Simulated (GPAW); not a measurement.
**TiZnO3 (R-3): the O K absorption edge**

Aim: the near-edge shape at the O K edge of TiZnO3 (R-3), and what the core hole does to it.

Program: GPAW 26.7.0. Level of theory: X-ray absorption from dipole matrix elements to empty bands, plane-wave PAW LDA. Results are calculated unless marked as measured.

Most raw output is cut from this account.

### Step 1. The starting structure

It takes space group R-3 (No. 148, trigonal). The conventional cell has a = 5.129 Å, b = 5.129 Å, c = 14.084 Å, α = 90.00°, β = 90.00°, γ = 120.00°. Nearest to Zn lie 6 O at 2.05 to 2.26 Å. Nearest to Ti lie 6 O at 1.89 to 2.11 Å. Nearest to O lie 2 Ti at 1.89 to 2.11 Å and 2 Zn at 2.05 to 2.26 Å. Farther neighbours and most contacts between anions are not listed.

### Step 2. Ground state of the crystal

A plain self-consistent run shows whether there is a gap, which decides the set-up of the core-hole run.

scf.py reads:

```python
import numpy as np
from ase import Atoms
from ase.parallel import parprint, paropen
from gpaw import GPAW, PW, FermiDirac, Mixer, MixerDif, setup_paths
from gpaw.test import gen
setup_paths.insert(0, '.')
gen('O', name='nch1s', xcname='LDA', corehole=(1, 0, 0), write_xml=True)
from gpaw.mpi import world
world.barrier()

atoms = Atoms('Zn2Ti2O6',
    cell=[[2.56460013, 1.48067258, 4.69462364],
     [-2.56460013, 1.48067258, 4.69462364],
     [0, -2.96134515, 4.69462364]],
    scaled_positions=[[0.360676, 0.360676, 0.360676],
     [0.639324, 0.639324, 0.639324],
     [0.145602, 0.145602, 0.145602],
     [0.854398, 0.854398, 0.854398],
     [0.77646, 0.436772, 0.0505],
     [0.436772, 0.0505, 0.77646],
     [0.0505, 0.77646, 0.436772],
     [0.563228, 0.9495, 0.22354],
     [0.22354, 0.563228, 0.9495],
     [0.9495, 0.22354, 0.563228]],
    pbc=True)
atoms.calc = calc = GPAW(legacy_gpaw=True, mode=PW(500), xc='LDA', setups={4: 'nch1s'},
    kpts={'size': (5, 5, 5), 'gamma': True}, occupations=FermiDirac(0.05),
    charge=0, mixer=Mixer(0.1, 5, 50), maxiter=150,
    convergence={'density': 0.0001}, txt='scf.txt')
energy = atoms.get_potential_energy() + calc.get_reference_energy()
ef = calc.get_fermi_level()
out = dict(energy=energy, fermi=ef, forces=atoms.get_forces().tolist())
parprint(f'all-electron energy {energy:.4f} eV, Fermi level {ef:.4f} eV')
ev = np.array([[calc.get_eigenvalues(k, s) for k in range(len(calc.get_ibz_k_points()))] for s in range(calc.get_number_of_spins())])
out['homo'], out['lumo'], out['counts'] = ev[ev < ef].max(), ev[ev > ef].min(), sorted(set((ev < ef).sum((0, 2)).tolist()))
out['filled'] = (ev[:, 0] < ef).sum(1).tolist()
import json
with paropen('out.json', 'w') as f:
    json.dump(out, f)
```

On the command line:

```sh
$ OMP_NUM_THREADS=1 mpirun -n 4 gpaw python scf.py
```

It took 64 s on 4 MPI ranks of Intel Xeon 6975P-C (Granite Rapids), shared host; peak memory 0.31 GiB; 4.2 min of CPU time.

The mesh shows a gap of 3.02 eV, so the hole is first treated in a charged cell, without the excited electron.

### Step 3. Spectrum without a core hole, O atom 5

Without a hole the spectrum is the empty density of states of the right symmetry on the absorber, weighted by matrix elements. It needs only the small cell and serves as the baseline. The data set with a hole of occupation 0 only carries the core orbital.

The absorber has 1 Ti at 1.89 Å, 1 Zn at 2.05 Å, 1 Ti at 2.11 Å and 1 Zn at 2.26 Å (4-fold, site symmetry 1).

xas.py reads:

```python
import numpy as np
from ase import Atoms
from ase.parallel import parprint, paropen
from gpaw import GPAW, PW, FermiDirac, Mixer, MixerDif, setup_paths
from gpaw.test import gen
setup_paths.insert(0, '.')
gen('O', name='nch1s', xcname='LDA', corehole=(1, 0, 0), write_xml=True)
from gpaw.mpi import world
world.barrier()

atoms = Atoms('Zn2Ti2O6',
    cell=[[2.56460013, 1.48067258, 4.69462364],
     [-2.56460013, 1.48067258, 4.69462364],
     [0, -2.96134515, 4.69462364]],
    scaled_positions=[[0.360676, 0.360676, 0.360676],
     [0.639324, 0.639324, 0.639324],
     [0.145602, 0.145602, 0.145602],
     [0.854398, 0.854398, 0.854398],
     [0.77646, 0.436772, 0.0505],
     [0.436772, 0.0505, 0.77646],
     [0.0505, 0.77646, 0.436772],
     [0.563228, 0.9495, 0.22354],
     [0.22354, 0.563228, 0.9495],
     [0.9495, 0.22354, 0.563228]],
    pbc=True)
atoms.calc = calc = GPAW(legacy_gpaw=True, mode=PW(500), xc='LDA', setups={4: 'nch1s'},
    kpts={'size': (5, 5, 5), 'gamma': True}, occupations=FermiDirac(0.02),
    charge=0, mixer=Mixer(0.1, 5, 50), maxiter=150,
    convergence={'density': 0.0001}, txt='scf.txt')
energy = atoms.get_potential_energy() + calc.get_reference_energy()
ef = calc.get_fermi_level()
out = dict(energy=energy, fermi=ef, forces=atoms.get_forces().tolist())
parprint(f'all-electron energy {energy:.4f} eV, Fermi level {ef:.4f} eV')
ev = np.array([[calc.get_eigenvalues(k, s) for k in range(len(calc.get_ibz_k_points()))] for s in range(calc.get_number_of_spins())])
out['homo'], out['lumo'], out['counts'] = ev[ev < ef].max(), ev[ev > ef].min(), sorted(set((ev < ef).sum((0, 2)).tolist()))
out['filled'] = (ev[:, 0] < ef).sum(1).tolist()

from ase.units import Ha
from gpaw.xas import dipole_matrix_elements
nb = int(calc.get_number_of_electrons() / 2) + 77
top, nb = nb, nb + 8 + nb // 12
nscf = calc.fixed_density(kpts={'size': (4, 4, 4), 'gamma': True}, nbands=nb,
    convergence={'bands': top, 'eigenstates': 1e-5}, maxiter=60, txt='nscf.txt')
cell = atoms.cell.array
ops = [cell.T @ U.T @ np.linalg.inv(cell.T) for U in nscf.wfs.kd.symmetry.op_scc]
filled = [42]  # bands filled in the ground state, by spin
E = np.arange(-25, 34, 0.1)
fwhm = np.interp(E, [4, 25], [0.9, 3.5])
Y, X, zero, highest = 0, 0, 1e9, 1e9
for spin in range(nscf.get_number_of_spins()):
    wfs = nscf.wfs
    A = dipole_matrix_elements(wfs.setups[4])
    eps = np.zeros((wfs.kd.nibzkpts, nb))
    d = np.zeros((3, A.shape[1], wfs.kd.nibzkpts, nb), complex)
    for kpt in wfs.kpt_u:
        if kpt.s == spin and 4 in kpt.P_ani:
            eps[kpt.k] = kpt.eps_n * Ha
            d[:, :, kpt.k] = (kpt.weight * wfs.nspins / 2) ** 0.5 * np.inner(A, kpt.P_ani[4])
    world.sum(eps)
    world.sum(d)
    T = np.einsum('amkn,bmkn->abkn', d, d.conj()).real
    T = sum(np.einsum('ai,ijkn,bj->abkn', R, T, R) for R in ops) / len(ops)
    empty = np.ones_like(eps, bool) & (np.arange(nb) >= filled[spin])
    zero, highest = min(zero, eps[empty].min()), min(highest, eps[:, top - 1].min())
    lines = [(eps, T, empty)] if spin == 0 else lines + [(eps, T, empty)]
for eps, T, empty in lines:
    f = np.einsum('aakn->akn', T).reshape(3, -1)
    x = eps.ravel() - zero
    w = np.interp(x, E, fwhm) / 2.35482
    g = np.exp(-0.5 * ((E[:, None] - x) / w) ** 2) / (w * (2 * np.pi) ** 0.5)
    Y = Y + (f * empty.ravel()) @ g.T
    X = X + (f * ~empty.ravel()) @ g.T
out.update(E=E.round(2).tolist(), xas=Y.tolist(), xes=X.tolist(), zero=zero, valid=highest - zero, nk=len(eps), nb=nb)
for i in range(0, len(E), 10):
    parprint(f'{E[i]:7.2f}', *(f'{v:10.3e}' for v in Y[:, i]))
import json
with paropen('out.json', 'w') as f:
    json.dump(out, f)
```

On the command line:

```sh
$ OMP_NUM_THREADS=1 mpirun -n 4 gpaw python xas.py
```

Elapsed: 1.9 min, on 4 MPI ranks; peak memory 0.46 GiB; 7.4 min of CPU time.

The O K spectrum, O atom 5, no core hole (energy from the lowest empty level; intensity scaled to a mean of 1 over the first 20 eV; polarised curves are means over the symmetry-equivalent atoms):

| E (eV) | isotropic | ε ⊥ c | ε ∥ c |
| --- | --- | --- | --- |
| -2.0 | 0.00 | 0.00 | 0.00 |
| -1.0 | 0.01 | 0.00 | 0.01 |
| 0.0 | 0.69 | 0.53 | 1.02 |
| 1.0 | 1.60 | 1.50 | 1.81 |
| 2.0 | 0.43 | 0.37 | 0.56 |
| 3.0 | 2.05 | 2.08 | 1.99 |
| 4.0 | 1.55 | 1.74 | 1.17 |
| 5.0 | 0.95 | 1.01 | 0.83 |
| 6.0 | 0.62 | 0.50 | 0.85 |
| 7.0 | 1.07 | 0.96 | 1.28 |
| 8.0 | 1.15 | 1.22 | 1.01 |
| 9.0 | 1.16 | 1.40 | 0.69 |
| 10.0 | 1.10 | 1.26 | 0.78 |
| 11.0 | 1.02 | 0.88 | 1.31 |
| 12.0 | 1.38 | 1.07 | 2.01 |
| 13.0 | 1.34 | 1.21 | 1.60 |
| 14.0 | 0.99 | 1.06 | 0.84 |
| 15.0 | 0.67 | 0.78 | 0.45 |
| 16.0 | 0.54 | 0.61 | 0.39 |
| 17.0 | 0.54 | 0.60 | 0.40 |
| 18.0 | 0.56 | 0.64 | 0.39 |
| 19.0 | 0.53 | 0.59 | 0.41 |
| 20.0 | 0.48 | 0.50 | 0.45 |
| 21.0 | 0.49 | 0.46 | 0.54 |
| 22.0 | 0.51 | 0.46 | 0.60 |
| 23.0 | 0.53 | 0.48 | 0.64 |
| 24.0 | 0.58 | 0.52 | 0.69 |
| 25.0 | 0.62 | 0.57 | 0.73 |
| 26.0 | 0.67 | 0.63 | 0.73 |
| 27.0 | 0.69 | 0.68 | 0.69 |
| 28.0 | 0.68 | 0.70 | 0.63 |
| 29.0 | 0.67 | 0.70 | 0.60 |
| 30.0 | 0.68 | 0.71 | 0.62 |
| 31.0 | 0.71 | 0.72 | 0.69 |
| 32.0 | 0.77 | 0.77 | 0.79 |

Main maxima below 24 eV (height): 0.8 eV (1.77), 3.2 eV (2.13), 4.4 eV (1.75), 7.8 eV (1.16), 9.4 eV (1.20) and 12.4 eV (1.43). A K edge sees empty p states; the first features are O p mixed into the empty d states of the Ti neighbours, and the broad ones above probably into the cations' higher empty bands.

The same matrix elements for filled bands give the O K emission of O atom 5 (ground-state approximation; energy from the lowest empty level, largest value 1):

| E (eV) | emission |
| --- | --- |
| -24.00 | 0.00 |
| -23.25 | 0.00 |
| -22.50 | 0.00 |
| -21.75 | 0.00 |
| -21.00 | 0.00 |
| -20.25 | 0.00 |
| -19.50 | 0.00 |
| -18.75 | 0.00 |
| -18.00 | 0.00 |
| -17.25 | 0.00 |
| -16.50 | 0.00 |
| -15.75 | 0.00 |
| -15.00 | 0.00 |
| -14.25 | 0.00 |
| -13.50 | 0.00 |
| -12.75 | 0.00 |
| -12.00 | 0.00 |
| -11.25 | 0.00 |
| -10.50 | 0.00 |
| -9.75 | 0.00 |
| -9.00 | 0.03 |
| -8.25 | 0.33 |
| -7.50 | 0.42 |
| -6.75 | 0.31 |
| -6.00 | 0.50 |
| -5.25 | 0.70 |
| -4.50 | 0.86 |
| -3.75 | 1.00 |
| -3.00 | 0.48 |
| -2.25 | 0.02 |
| -1.50 | 0.00 |
| -0.75 | 0.00 |
| 0.00 | 0.00 |
| 0.75 | 0.00 |
| 1.50 | 0.00 |
| 2.25 | 0.00 |
| 3.00 | 0.00 |

Emission maxima: -7.8 eV (0.46) and -3.8 eV (1.00).

### Step 4. Supercell without a hole, the energy reference

The photon energy needs a difference of total energies, so the cell and mesh of the coming hole run are first run without a hole.

scf.py reads:

```python
import numpy as np
from ase import Atoms
from ase.parallel import parprint, paropen
from gpaw import GPAW, PW, FermiDirac, Mixer, MixerDif, setup_paths
from gpaw.test import gen
setup_paths.insert(0, '.')
gen('O', name='nch1s', xcname='LDA', corehole=(1, 0, 0), write_xml=True)
from gpaw.mpi import world
world.barrier()

atoms = Atoms('Zn6Ti6O18',
    cell=[[0, -2.96134515, 4.69462364],
     [0, 5.9226903, 4.69462364],
     [-7.69380039, -4.44201773, 0]],
    scaled_positions=[[0.721352, 0.360676, 0],
     [0.05468533, 0.02734267, 0.33333333],
     [0.38801867, 0.69400933, 0.66666667],
     [0.278648, 0.639324, 0],
     [0.61198133, 0.30599067, 0.33333333],
     [0.94531467, 0.97265733, 0.66666667],
     [0.291204, 0.145602, 0],
     [0.62453733, 0.81226867, 0.33333333],
     [0.95787067, 0.47893533, 0.66666667],
     [0.708796, 0.854398, 0],
     [0.04212933, 0.52106467, 0.33333333],
     [0.37546267, 0.18773133, 0.66666667],
     [0.71373067, 0.55000133, 0.88677067],
     [0.047064, 0.216668, 0.220104],
     [0.38039733, 0.88333467, 0.55343733],
     [0.08447467, 0.17925733, 0.87124267],
     [0.417808, 0.845924, 0.204576],
     [0.75114133, 0.51259067, 0.53790933],
     [0.72925867, 0.53447333, 0.24198667],
     [0.062592, 0.20114, 0.57532],
     [0.39592533, 0.86780667, 0.90865333],
     [0.91552533, 0.82074267, 0.12875733],
     [0.24885867, 0.48740933, 0.46209067],
     [0.582192, 0.154076, 0.795424],
     [0.28626933, 0.44999867, 0.11322933],
     [0.61960267, 0.11666533, 0.44656267],
     [0.952936, 0.783332, 0.779896],
     [0.27074133, 0.46552667, 0.75801333],
     [0.60407467, 0.13219333, 0.09134667],
     [0.937408, 0.79886, 0.42468]],
    pbc=True)
atoms.calc = calc = GPAW(legacy_gpaw=True, mode=PW(500), xc='LDA', setups={12: 'nch1s'},
    kpts={'size': (3, 2, 2), 'gamma': True}, occupations=FermiDirac(0.02),
    charge=0, mixer=Mixer(0.1, 5, 50), maxiter=150,
    convergence={'density': 0.0001}, txt='scf.txt')
energy = atoms.get_potential_energy() + calc.get_reference_energy()
ef = calc.get_fermi_level()
out = dict(energy=energy, fermi=ef, forces=atoms.get_forces().tolist())
parprint(f'all-electron energy {energy:.4f} eV, Fermi level {ef:.4f} eV')
ev = np.array([[calc.get_eigenvalues(k, s) for k in range(len(calc.get_ibz_k_points()))] for s in range(calc.get_number_of_spins())])
out['homo'], out['lumo'], out['counts'] = ev[ev < ef].max(), ev[ev > ef].min(), sorted(set((ev < ef).sum((0, 2)).tolist()))
out['filled'] = (ev[:, 0] < ef).sum(1).tolist()
import json
with paropen('out.json', 'w') as f:
    json.dump(out, f)
```

On the command line:

```sh
$ OMP_NUM_THREADS=1 mpirun -n 4 gpaw python scf.py
```

Run time: 2.1 min. Hardware: 4 MPI ranks; peak memory 0.53 GiB; 8.2 min of CPU time.

Reference energy: -468502.968 eV with the cores included.

### Step 5. Spectrum with FCH, O atom 5

The holes are 5.6 Å apart. In GPAW the data set carries the hole's charge, so charge=0 means a charged cell and charge=-1 a neutral one. The excited electron is left out and a uniform background balances the charge. After the field has converged, empty bands are computed with the density fixed and the dipole matrix elements are summed.

xas.py reads:

```python
import numpy as np
from ase import Atoms
from ase.parallel import parprint, paropen
from gpaw import GPAW, PW, FermiDirac, Mixer, MixerDif, setup_paths
from gpaw.test import gen
setup_paths.insert(0, '.')
gen('O', name='fch1s', xcname='LDA', corehole=(1, 0, 1), write_xml=True)
from gpaw.mpi import world
world.barrier()

atoms = Atoms('Zn6Ti6O18',
    cell=[[0, -2.96134515, 4.69462364],
     [0, 5.9226903, 4.69462364],
     [-7.69380039, -4.44201773, 0]],
    scaled_positions=[[0.721352, 0.360676, 0],
     [0.05468533, 0.02734267, 0.33333333],
     [0.38801867, 0.69400933, 0.66666667],
     [0.278648, 0.639324, 0],
     [0.61198133, 0.30599067, 0.33333333],
     [0.94531467, 0.97265733, 0.66666667],
     [0.291204, 0.145602, 0],
     [0.62453733, 0.81226867, 0.33333333],
     [0.95787067, 0.47893533, 0.66666667],
     [0.708796, 0.854398, 0],
     [0.04212933, 0.52106467, 0.33333333],
     [0.37546267, 0.18773133, 0.66666667],
     [0.71373067, 0.55000133, 0.88677067],
     [0.047064, 0.216668, 0.220104],
     [0.38039733, 0.88333467, 0.55343733],
     [0.08447467, 0.17925733, 0.87124267],
     [0.417808, 0.845924, 0.204576],
     [0.75114133, 0.51259067, 0.53790933],
     [0.72925867, 0.53447333, 0.24198667],
     [0.062592, 0.20114, 0.57532],
     [0.39592533, 0.86780667, 0.90865333],
     [0.91552533, 0.82074267, 0.12875733],
     [0.24885867, 0.48740933, 0.46209067],
     [0.582192, 0.154076, 0.795424],
     [0.28626933, 0.44999867, 0.11322933],
     [0.61960267, 0.11666533, 0.44656267],
     [0.952936, 0.783332, 0.779896],
     [0.27074133, 0.46552667, 0.75801333],
     [0.60407467, 0.13219333, 0.09134667],
     [0.937408, 0.79886, 0.42468]],
    pbc=True)
atoms.calc = calc = GPAW(legacy_gpaw=True, mode=PW(500), xc='LDA', setups={12: 'fch1s'},
    kpts={'size': (3, 2, 2), 'gamma': True}, occupations=FermiDirac(0.02),
    charge=0, mixer=Mixer(0.1, 5, 50), maxiter=150,
    convergence={'density': 0.0001}, txt='scf.txt')
energy = atoms.get_potential_energy() + calc.get_reference_energy()
ef = calc.get_fermi_level()
out = dict(energy=energy, fermi=ef, forces=atoms.get_forces().tolist())
parprint(f'all-electron energy {energy:.4f} eV, Fermi level {ef:.4f} eV')
ev = np.array([[calc.get_eigenvalues(k, s) for k in range(len(calc.get_ibz_k_points()))] for s in range(calc.get_number_of_spins())])
out['homo'], out['lumo'], out['counts'] = ev[ev < ef].max(), ev[ev > ef].min(), sorted(set((ev < ef).sum((0, 2)).tolist()))
out['filled'] = (ev[:, 0] < ef).sum(1).tolist()

from ase.units import Ha
from gpaw.xas import dipole_matrix_elements
nb = int(calc.get_number_of_electrons() / 2) + 223
top, nb = nb, nb + 8 + nb // 12
nscf = calc.fixed_density(kpts={'size': (3, 3, 2), 'gamma': True}, nbands=nb,
    convergence={'bands': top, 'eigenstates': 1e-5}, maxiter=60, txt='nscf.txt')
cell = atoms.cell.array
ops = [cell.T @ U.T @ np.linalg.inv(cell.T) for U in nscf.wfs.kd.symmetry.op_scc]
filled = [126]  # bands filled in the ground state, by spin
E = np.arange(-6, 34, 0.1)
fwhm = np.interp(E, [4, 25], [0.9, 3.5])
Y, X, zero, highest = 0, 0, 1e9, 1e9
for spin in range(nscf.get_number_of_spins()):
    wfs = nscf.wfs
    A = dipole_matrix_elements(wfs.setups[12])
    eps = np.zeros((wfs.kd.nibzkpts, nb))
    d = np.zeros((3, A.shape[1], wfs.kd.nibzkpts, nb), complex)
    for kpt in wfs.kpt_u:
        if kpt.s == spin and 12 in kpt.P_ani:
            eps[kpt.k] = kpt.eps_n * Ha
            d[:, :, kpt.k] = (kpt.weight * wfs.nspins / 2) ** 0.5 * np.inner(A, kpt.P_ani[12])
    world.sum(eps)
    world.sum(d)
    T = np.einsum('amkn,bmkn->abkn', d, d.conj()).real
    T = sum(np.einsum('ai,ijkn,bj->abkn', R, T, R) for R in ops) / len(ops)
    empty = np.ones_like(eps, bool) & (np.arange(nb) >= filled[spin])
    zero, highest = min(zero, eps[empty].min()), min(highest, eps[:, top - 1].min())
    lines = [(eps, T, empty)] if spin == 0 else lines + [(eps, T, empty)]
for eps, T, empty in lines:
    f = np.einsum('aakn->akn', T).reshape(3, -1)
    x = eps.ravel() - zero
    w = np.interp(x, E, fwhm) / 2.35482
    g = np.exp(-0.5 * ((E[:, None] - x) / w) ** 2) / (w * (2 * np.pi) ** 0.5)
    Y = Y + (f * empty.ravel()) @ g.T
    X = X + (f * ~empty.ravel()) @ g.T
out.update(E=E.round(2).tolist(), xas=Y.tolist(), xes=X.tolist(), zero=zero, valid=highest - zero, nk=len(eps), nb=nb)
for i in range(0, len(E), 10):
    parprint(f'{E[i]:7.2f}', *(f'{v:10.3e}' for v in Y[:, i]))
import json
with paropen('out.json', 'w') as f:
    json.dump(out, f)
```

On the command line:

```sh
$ OMP_NUM_THREADS=1 mpirun -n 4 gpaw python xas.py
```

The job ended after 5.4 min (4 MPI ranks; peak memory 0.75 GiB; 22 min of CPU time).

The O K spectrum, O atom 5, full core hole (charged cell) (energy from the lowest empty level; intensity scaled to a mean of 1 over the first 20 eV; polarised curves are means over the symmetry-equivalent atoms):

| E (eV) | isotropic | ε ⊥ c | ε ∥ c |
| --- | --- | --- | --- |
| -2.00 | 0.00 | 0.00 | 0.00 |
| -1.25 | 0.00 | 0.00 | 0.01 |
| -0.50 | 0.33 | 0.20 | 0.60 |
| 0.25 | 1.45 | 1.22 | 1.91 |
| 1.00 | 0.93 | 1.01 | 0.78 |
| 1.75 | 0.52 | 0.62 | 0.32 |
| 2.50 | 2.03 | 2.15 | 1.79 |
| 3.25 | 1.74 | 1.76 | 1.70 |
| 4.00 | 1.33 | 1.56 | 0.89 |
| 4.75 | 1.06 | 1.06 | 1.06 |
| 5.50 | 0.41 | 0.32 | 0.60 |
| 6.25 | 0.95 | 0.76 | 1.33 |
| 7.00 | 1.22 | 1.25 | 1.17 |
| 7.75 | 1.24 | 1.43 | 0.87 |
| 8.50 | 1.25 | 1.47 | 0.82 |
| 9.25 | 1.24 | 1.38 | 0.95 |
| 10.00 | 1.23 | 1.18 | 1.34 |
| 10.75 | 1.22 | 0.94 | 1.79 |
| 11.50 | 1.34 | 1.01 | 1.99 |
| 12.25 | 1.31 | 1.18 | 1.57 |
| 13.00 | 1.11 | 1.17 | 0.99 |
| 13.75 | 0.85 | 0.98 | 0.60 |
| 14.50 | 0.65 | 0.78 | 0.40 |
| 15.25 | 0.54 | 0.64 | 0.35 |
| 16.00 | 0.51 | 0.58 | 0.37 |
| 16.75 | 0.53 | 0.59 | 0.41 |
| 17.50 | 0.57 | 0.64 | 0.43 |
| 18.25 | 0.60 | 0.67 | 0.46 |
| 19.00 | 0.60 | 0.65 | 0.50 |
| 19.75 | 0.58 | 0.58 | 0.56 |
| 20.50 | 0.58 | 0.55 | 0.65 |
| 21.25 | 0.61 | 0.55 | 0.74 |
| 22.00 | 0.65 | 0.58 | 0.79 |
| 22.75 | 0.68 | 0.61 | 0.83 |
| 23.50 | 0.73 | 0.65 | 0.88 |
| 24.25 | 0.78 | 0.71 | 0.92 |
| 25.00 | 0.83 | 0.77 | 0.95 |
| 25.75 | 0.86 | 0.83 | 0.94 |
| 26.50 | 0.88 | 0.88 | 0.89 |
| 27.25 | 0.89 | 0.92 | 0.83 |
| 28.00 | 0.88 | 0.93 | 0.77 |
| 28.75 | 0.88 | 0.94 | 0.75 |
| 29.50 | 0.89 | 0.94 | 0.78 |
| 30.25 | 0.92 | 0.96 | 0.85 |
| 31.00 | 0.98 | 0.99 | 0.95 |
| 31.75 | 1.04 | 1.03 | 1.06 |

Main maxima below 24 eV (height): 0.3 eV (1.46), 2.8 eV (2.27), 4.3 eV (1.45), 8.2 eV (1.26) and 11.8 eV (1.35). 

The hole costs E(hole) − E(ground) = 527.54 eV, and the lowest empty level of the hole cell on the spectrum's mesh lies at 7.00 eV, which puts the zero at 534.54 eV. One term is added: -8.83 eV, since the hole is spin-paired here and a spin-polarised one costs that much less in the free atom (computed apart). The photon energy is then 525.71 eV. The functional and the charged cell's background leave an error in such absolute values: in the free atom LDA prices this hole 4.1 eV below PBE (computed apart), and PBE is itself good to a few eV.

### Step 6. Cell without a hole, the energy reference

The cell and mesh change for the next run, so it gets a reference energy of its own.

scf.py reads:

```python
import numpy as np
from ase import Atoms
from ase.parallel import parprint, paropen
from gpaw import GPAW, PW, FermiDirac, Mixer, MixerDif, setup_paths
from gpaw.test import gen
setup_paths.insert(0, '.')
gen('O', name='nch1s', xcname='LDA', corehole=(1, 0, 0), write_xml=True)
from gpaw.mpi import world
world.barrier()

atoms = Atoms('Zn2Ti2O6',
    cell=[[-5.12920026, 0, 0],
     [2.56460013, -4.44201773, 0],
     [2.56460013, 1.48067258, 4.69462364]],
    scaled_positions=[[0.721352, 0.360676, 0.082028],
     [0.278648, 0.639324, 0.917972],
     [0.291204, 0.145602, 0.436806],
     [0.708796, 0.854398, 0.563194],
     [0.487272, 0.0505, 0.263732],
     [0.82696, 0.77646, 0.263732],
     [0.213232, 0.436772, 0.263732],
     [0.17304, 0.22354, 0.736268],
     [0.512728, 0.9495, 0.736268],
     [0.786768, 0.563228, 0.736268]],
    pbc=True)
atoms.calc = calc = GPAW(legacy_gpaw=True, mode=PW(500), xc='LDA', setups={4: 'nch1s'},
    kpts={'size': (3, 3, 3), 'gamma': True}, occupations=FermiDirac(0.02),
    charge=0, mixer=Mixer(0.1, 5, 50), maxiter=150,
    convergence={'density': 0.0001}, txt='scf.txt')
energy = atoms.get_potential_energy() + calc.get_reference_energy()
ef = calc.get_fermi_level()
out = dict(energy=energy, fermi=ef, forces=atoms.get_forces().tolist())
parprint(f'all-electron energy {energy:.4f} eV, Fermi level {ef:.4f} eV')
ev = np.array([[calc.get_eigenvalues(k, s) for k in range(len(calc.get_ibz_k_points()))] for s in range(calc.get_number_of_spins())])
out['homo'], out['lumo'], out['counts'] = ev[ev < ef].max(), ev[ev > ef].min(), sorted(set((ev < ef).sum((0, 2)).tolist()))
out['filled'] = (ev[:, 0] < ef).sum(1).tolist()
import json
with paropen('out.json', 'w') as f:
    json.dump(out, f)
```

On the command line:

```sh
$ OMP_NUM_THREADS=1 mpirun -n 4 gpaw python scf.py
```

Wall time 17 s (4 MPI ranks); peak memory 0.26 GiB.

Reference energy: -156167.638 eV with the cores included.

(Continued in part 2 of 2.)

[Logs are printed without paths, hosts, clocks, repeated set-up lines and the standing remarks that a program may print on its own settings, such as how far it seeks lower states.]

[Hosts, paths, dates, database ids (printed as entryN), source tags and the programs' standing remarks are cut or masked in the printed files.]

[Lists of maxima count a maximum above −3 eV only where it reaches 4 % of the highest in the window and stands out from its surroundings by 2 % of it (1.5 % where it reaches 55 %); shoulders and weaker maxima are passed over, and of the rest the first, up to two pre-edge ones and the few strongest are named.]
